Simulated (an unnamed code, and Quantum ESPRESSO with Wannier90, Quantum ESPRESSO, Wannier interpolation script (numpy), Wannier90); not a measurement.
## TaRu: Hall conductivities by two programs

The same cell of TaRu goes through two programs. Which numbers are robust?

Method: PBE, plane waves, spinors with spin–orbit coupling; Wannier interpolation, in the unnamed code, and Quantum ESPRESSO with Wannier90.

Report form: the programs' logs are mostly left out.

## 1. The starting structure

Symmetry: Pm-3m, No. 221, cubic system. The conventional cell has a = 3.187 Å, b = 3.187 Å, c = 3.187 Å, α = 90.00°, β = 90.00°, γ = 90.00°. Nearest to Ta lie 8 Ru at 2.76 Å. Nearest to Ru lie 8 Ta at 2.76 Å. Farther neighbours are not listed.

The cell is taken from the Crystallography Open Database. 

## 2. Self-consistent run, the unnamed code

Anomalous and spin Hall currents need spin–orbit coupling here, so the states are spinors from the start. The run fixes the density and the energy scale for the windows of the Wannier step. With the coupling on, the direction of the moments lowers the symmetry and decides which components may be finite. A path through the zone is solved too, as a test for the model.

Starting order: parallel moments, majority spin along (0.00, 0.00, 1.00).

input.yaml

```yaml
crystal:
  lattice:
    - [3.187, 0.0, 0.0]
    - [0.0, 3.187, 0.0]
    - [0.0, 0.0, 3.187]
  atoms:
    - { symbol: Ta, position: [0.5, 0.5, 0.5] }
    - { symbol: Ru, position: [0.0, 0.0, 0.0], spin: 1.5, spin_axis: [0.0, 0.0, 1.0] }
kpoints:
  mp_grid: { grid: [7, 7, 7] }
  band_path:
    path:
      - [0.0, 0.0, 0.0]
      - [0.0, 0.5, 0.0]
      - [0.5, 0.5, 0.0]
      - [0.0, 0.0, 0.0]
      - [0.5, 0.5, 0.5]
      - [0.0, 0.5, 0.0]
    npoints: 15
scf:
  occupations: { method: fermi_dirac, width: 0.05 }
  n_extra_bands: 25
  max_iter: 120
hamiltonian:
  xc: pbe
  pseudopotentials: { kind: nc_fr }
magnetization:
  noncollinear: true
  spin_orbit: true
basis:
  ecutwfc: 910.0
output:
  write_bands: true
  eigenvalues: true
checkpoint:
  write: ck
```

Command:

```
> dft run input.yaml --threads 2 --pin off --max-ram 6144MiB --backend cpu --events-out ev --progress --plain --runs-dir out
```

The job ended after 29 s (2 threads of Intel Xeon 6975P-C (Granite Rapids), shared host; peak memory 0.63 GiB).

This step gave:

| Quantity | Value |
| --- | --- |
| Fermi energy | 21.07 eV |
| magnetization | 0 μB |

The moments are lost.

The cutoff lies under the one recommended for these potentials, to save time; total energies need not be converged at it.

## 3. Overlaps and projections

The dense sums are done on a tight-binding model made from this coarse mesh. The frozen window covers the Fermi energy, where the model has to be best; the outer window reaches high to give the trial orbitals states to project on.

Trial orbitals: Ta 6s, Ta 6p, Ta 5d, Ru 5s, Ru 5p and Ru 4d (36 spinor functions). The windows are counted from the Fermi energy of the run before: outer to 38.9 eV above it, frozen to 3.0 eV.

input.yaml, the sections that differ from step 2:

```yaml
kpoints:
  mp_grid: { grid: [7, 7, 7] }
checkpoint:
  read: ck
  post_process_only: true
output:
  wannier:
    kmesh: [4, 4, 4]
    projections:
      - { species: Ta, l: s, shell: 6 }
      - { species: Ta, l: p, shell: 6 }
      - { species: Ta, l: d, shell: 5 }
      - { species: Ru, l: s, shell: 5 }
      - { species: Ru, l: p, shell: 5 }
      - { species: Ru, l: d, shell: 4 }
    seedname: w
    disentanglement: { window: [12.15, 59.95], frozen_window: [12.15, 24.07] }
# crystal, scf, hamiltonian, magnetization, basis: as in step 2
```

It took 49 s on 2 threads; peak memory 0.96 GiB.

The run warns that some states missed the solver's threshold; the test on the path below shows whether that reached the model.

The run wrote the overlaps, projections and energies for the next step.

## 4. Berry-phase sums

The spin Berry curvature peaks sharply where spin–orbit coupling splits states near the Fermi energy, so the sum is repeated on finer meshes, and a temperature smooths the occupation step.

A script picks the subspace from the projections, lowers the spread by a short descent, and takes spin and orbital operators from the orthonormalised projections. Pairs of states closer than 0.02 eV are damped in the spin and orbital sums (the key broadening serves the optics alone). Meshes are rounded to multiples of the Wannier mesh, and the results are averaged over the point group, which imposes its zeros and equalities. The tops of the windows are set anew from the energies on the Wannier mesh. The key l_leaves_out drops the listed p shells from the orbital operator. Vectors are given as (σ_yz, σ_zx, σ_xy). The axis is that of the majority spin, which the programs print as a positive magnetization (up less down electrons); the magnetic moment of electrons points against their spin, so papers that count along it give the other sign.

berry.in

```
seed = w
model = projections
fermi_energy = 21.06816
temperature = 200
threads = 2
electrons = 13
meshes = 24 24 24  52 52 52  80 80 80
reduce_mesh = true
outer_window = 12.15 57.05
frozen_window = 12.15 24.07
subspace_iterations = 15
spread_steps = 150
start = atomic
l_leaves_out = 2 5  # p shells of the metals
broadening = 0.1
bands_file = bands.tsv
path = 0 0 0  0 0.5 0  0.5 0.5 0  0 0 0  0.5 0.5 0.5  0 0.5 0
check_window = 1.5
```

Command:

```
> python berry.py berry.in
```

Wall time 47 s (2 threads); peak memory 0.32 GiB; 88 s of CPU time.

The model follows the run's bands within 1.5 eV of the Fermi energy to 27 meV r.m.s. and 159 meV at worst, inside the 50 and 400 meV that were set as limits.

On the meshes from coarse to fine the spin Hall component z:xy at 200 K reads 543, 574 and 543 (hbar/e) S/cm. The last step changes it by about 6 %.

T = 200 K, mesh [80, 80, 80]. The spin Hall conductivity, z:xy = x:yz = y:zx by shift of the Fermi energy, zero at the neutral filling:

shift of the Fermi energy (eV), spin Hall conductivity, z:xy = x:yz = y:zx ((hbar/e) S/cm) and a bar from the least value:
```
    -1.50         58 ##############
    -1.35         47 ##############
    -1.20         51 ##############
    -1.05         57 ##############
    -0.95         61 ##############
    -0.80         67 ##############
    -0.65         76 ##############
    -0.50         91 ###############
    -0.35        136 ################
    -0.20        356 #####################
    -0.05        735 ##############################
     0.00        543 #########################
     0.05        413 ######################
     0.20        410 ######################
     0.35        228 ##################
     0.50       -350 ####
     0.65       -461 ##
     0.80         40 ##############
     0.95        227 ##################
     1.05        331 ####################
     1.20         40 ##############
     1.35       -225 #######
     1.50       -534
```

## 5. SCF on spinors, Quantum ESPRESSO

The second program starts from the same cell and the same pattern of moments (typed as fractions of the valence charge, somewhat larger).

Starting order: parallel moments, majority spin along (0.00, 0.00, 1.00).

scf.in

```
&control
  calculation = 'scf', prefix = 'w', outdir = './tmp', pseudo_dir = './pseudo'
/
&system
  ibrav = 0, nat = 2, ntyp = 2
  ecutwfc = 71
  occupations = 'smearing', smearing = 'fd', degauss = 0.003675
  nbnd = 55
  noncolin = .true., lspinorb = .true.
  starting_magnetization(2) = 0.141, angle1(2) = 0.0000, angle2(2) = 0.0000
/
&electrons
  conv_thr = 1e-09, mixing_beta = 0.4, mixing_mode = 'plain', electron_maxstep = 100
/
CELL_PARAMETERS angstrom
 3.18700000 0.00000000 0.00000000
 0.00000000 3.18700000 0.00000000
 0.00000000 0.00000000 3.18700000
ATOMIC_SPECIES
 Ta 1.0 Ta.upf
 Ru 1.0 Ru.upf
ATOMIC_POSITIONS crystal
 Ta 0.50000000 0.50000000 0.50000000
 Ru 0.00000000 0.00000000 0.00000000
K_POINTS automatic
 7 7 7 0 0 0
```

Command:

```
> OMP_NUM_THREADS=1 mpirun -n 2 pw.x -nk 2 -in scf.in > scf.out
```

This step gave:

| Quantity | Value |
| --- | --- |
| Fermi energy | 21.07 eV |
| magnetization | 0, 0, 0 μB |
| absolute magnetization | 0 μB |

The moments are lost.

## 6. States on the Wannier mesh

This interface needs every point of a uniform mesh, without symmetry, and many empty states for the outer window.

nscf.in

```
&control
  calculation = 'nscf', prefix = 'w', outdir = './tmp', pseudo_dir = './pseudo', verbosity = 'low'
/
&system
  ibrav = 0, nat = 2, ntyp = 2
  ecutwfc = 71
  occupations = 'smearing', smearing = 'fd', degauss = 0.003675
  nbnd = 90
  noncolin = .true., lspinorb = .true.
  starting_magnetization(2) = 0.141, angle1(2) = 0.0000, angle2(2) = 0.0000
  nosym = .true., noinv = .true.
/
&electrons
  conv_thr = 1e-09, mixing_beta = 0.4, mixing_mode = 'plain', electron_maxstep = 100, diago_full_acc = .true.
/
CELL_PARAMETERS angstrom
 3.18700000 0.00000000 0.00000000
 0.00000000 3.18700000 0.00000000
 0.00000000 0.00000000 3.18700000
ATOMIC_SPECIES
 Ta 1.0 Ta.upf
 Ru 1.0 Ru.upf
ATOMIC_POSITIONS crystal
 Ta 0.50000000 0.50000000 0.50000000
 Ru 0.00000000 0.00000000 0.00000000
K_POINTS crystal
64
 0.0000000000 0.0000000000 0.0000000000 0.01562500
 0.0000000000 0.0000000000 0.2500000000 0.01562500
 0.0000000000 0.0000000000 0.5000000000 0.01562500
 ... (the rest of the uniform mesh)
```

Command:

```
> OMP_NUM_THREADS=1 mpirun -n 2 pw.x -nk 2 -in nscf.in > nscf.out
```

## 7. The interface to Wannier90

Overlaps between neighbouring points give spreads and the position operator; the spin matrices serve the spin current.

pw2wan.in

```
&inputpp
  outdir = './tmp', prefix = 'w', seedname = 'w'
  write_mmn = .true., write_amn = .true., write_spn = .true., spn_formatted = .true.
/
```

Command:

```
> OMP_NUM_THREADS=1 mpirun -n 2 pw2wannier90.x -in pw2wan.in > pw2wannier90.out
```

## 8. Wannier90

The subspace is chosen for smoothness across the zone with the frozen states kept; with no localisation steps the functions are the projections of the trial orbitals on that subspace.

w.win

```
num_wann = 36
num_bands = 74
exclude_bands = 1-16
dis_win_max = 62.74
dis_froz_max = 24.07
dis_num_iter = 40
dis_conv_tol = 1e-7
dis_mix_ratio = 0.8
num_iter = 0
conv_tol = 1e-6
conv_window = 4
num_print_cycles = 50
guiding_centres = true
spinors = true
spn_formatted = true
write_u_matrices = true
begin projections
f=0.500000,0.500000,0.500000:s;p;d
f=0.000000,0.000000,0.000000:s;p;d
end projections
begin unit_cell_cart
ang
 3.18700000 0.00000000 0.00000000
 0.00000000 3.18700000 0.00000000
 0.00000000 0.00000000 3.18700000
end unit_cell_cart
begin atoms_frac
Ta 0.50000000 0.50000000 0.50000000
Ru 0.00000000 0.00000000 0.00000000
end atoms_frac
mp_grid = 4 4 4
begin kpoints
 0.0000000000 0.0000000000 0.0000000000
 0.0000000000 0.0000000000 0.2500000000
 0.0000000000 0.0000000000 0.5000000000
 ... (the rest of the uniform mesh)
end kpoints
```

Command:

```
> OMP_NUM_THREADS=1 mpirun -n 2 wannier90.x w > wannier90.out
```

Wannier90's subspace iteration was stopped at its cap, which is common practice; the check of the interpolation is the first test of the model.

Read from the output:

* gauge-invariant spread: 31.41 Å²
* diagonal spread: 7.29e-4 Å²
* off-diagonal spread: 22.09 Å²
* total spread: 53.51 Å²

Interpolated by postw90 (geninterp) along a path through the zone, the model misses the run's bands near the Fermi energy by 17 meV r.m.s. (113 meV at most).

## 9. Interpolation on dense meshes

The same sums are made on Wannier90's model.

A script takes Wannier90's subspace and gauge as they are, with no iterations of its own, and reads the exact spin matrices. Pairs of states closer than 0.02 eV are damped in the spin and orbital sums (the key broadening serves the optics alone). Meshes are rounded to multiples of the Wannier mesh, and the results are averaged over the point group, which imposes its zeros and equalities. The key l_leaves_out drops the listed p shells from the orbital operator. Vectors are given as (σ_yz, σ_zx, σ_xy). The axis is that of the majority spin, which the programs print as a positive magnetization (up less down electrons); the magnetic moment of electrons points against their spin, so papers that count along it give the other sign.

berry.in

```
seed = w
model = wannier90
reduce_mesh = true
fermi_energy = 21.06867
temperature = 200
threads = 2
electrons = 13
meshes = 24 24 24  52 52 52  80 80 80
outer_window = 12.1 62.74
frozen_window = 12.1 24.07
l_leaves_out = 2 5  # p shells of the metals
broadening = 0.05
```

Command:

```
> python berry.py berry.in
```

It took 59 s on 2 threads; peak memory 0.34 GiB; 85 s of CPU time.

The model follows the run's bands within 1.5 eV of the Fermi energy to 17 meV r.m.s. and 113 meV at worst, inside the 50 and 400 meV that were set as limits.

On the meshes from coarse to fine the spin Hall component z:xy at 200 K reads 631, 645 and 624 (hbar/e) S/cm. The last step changes it by about 3 %.

## 10. The two chains compared

Potentials: norm-conserving in the unnamed code, norm-conserving in Quantum ESPRESSO (the same PseudoDojo files). Cutoffs 910 and 966 eV, self-consistent meshes 7×7×7 and 7×7×7, smearing 0.05 and 0.05 eV.

```tsv
quantity	unnamed code	Quantum ESPRESSO
spin Hall conductivity ((hbar/e) S/cm)	543	624
miss along the path near the Fermi energy, r.m.s. (eV)	0.02731	0.0168
```

The runs together, line z:xy. The spin Hall conductivity, z:xy by shift of the Fermi energy, zero at the neutral filling; values in (hbar/e) S/cm:

```tsv
shift of the Fermi energy (eV)	unnamed code	Quantum ESPRESSO
-1.50	58.5	67.2
-1.35	47.4	57.6
-1.20	51.2	62
-1.05	56.8	68.7
-0.95	60.8	73.4
-0.80	67	81.7
-0.65	75.6	91.7
-0.50	90.6	109
-0.35	136	159
-0.20	356	376
-0.05	735	785
0.00	543	624
0.05	413	506
0.20	410	534
0.35	228	256
0.50	-350	-332
0.65	-461	-477
0.80	39.6	47.8
0.95	227	271
1.05	331	328
1.20	40.3	-75.1
1.35	-225	-288
1.50	-534	-526
```

## 11. A check by hand

The volume an atom is 16.19 Å³, and its cube root, d = 2.53 Å, serves as a length scale. One conductance quantum over that length gives (e²/h)/d = 3.874×10⁻⁵ S / 2.53×10⁻⁸ cm = 1531 S/cm. The computed 624 (ħ/e) × S/cm is 0.41 of that. For a sample with a resistivity of 50 μΩ cm (σ = 2×10⁴ S/cm, a value assumed for the example) the spin Hall angle, θ = (2e/ħ) σ_s/σ, would be 2 × 624/20000 = 6.2 %; authors who leave out the factor 2 quote half of that.

## 12. Results

| Quantity | Value |
| --- | --- |
| spin Hall conductivity, the unnamed code | 543 (hbar/e) S/cm |
| spin Hall conductivity, Quantum ESPRESSO | 624 (hbar/e) S/cm |

**Reading.** The spin Hall conductivities, 543 and 624, differ by 13 % of the larger. Along the transition series the intrinsic spin Hall conductivity tends to be negative up to about seven s and d electrons an atom and positive beyond, following the sign of L·S. This crystal has 6.5, near the change of sign. Over the scan the two curves (z:xy) lie furthest apart at a shift of 1.15 eV (198 against 44.1), which is 20 % of the larger curve's peak. Both models are summed by one script on like meshes, so this tests the states and the Wannier functions, not the sum. The spin operators differ too: projected for the unnamed code, exact for Quantum ESPRESSO. postw90, at 0 K, on coarse meshes and at the typed Fermi energy, gives a spin Hall component z:xy of 588 on 12×12×12; sums at 0 K on such meshes scatter, so these are rough checks. Only the intrinsic part is computed; wherever there are carriers, scattering adds side-jump and skew parts of either sign. The typed moments were lost or fell under 0.15 μB, so the values are those of a state taken as non-magnetic.

[Logs and program files are shortened in this print: banners, set-up blocks, solver, clock and traceback lines can be left out without a mark of their own.]

[Logs are printed without paths, hosts, clocks, repeated set-up lines and the standing remarks that a program may print on its own settings, such as how far it seeks lower states.]

[Hosts, paths, dates, database ids (printed as entryN), source tags and the programs' standing remarks are cut or masked in the printed files.]

[Where a cell is said to come from a database of computed structures, the database is the Materials Project.]

[Lattice constants of own cells that a recipe calls measured were typed without a cited source.]

[This study's Quantum ESPRESSO runs used version 7.5.]
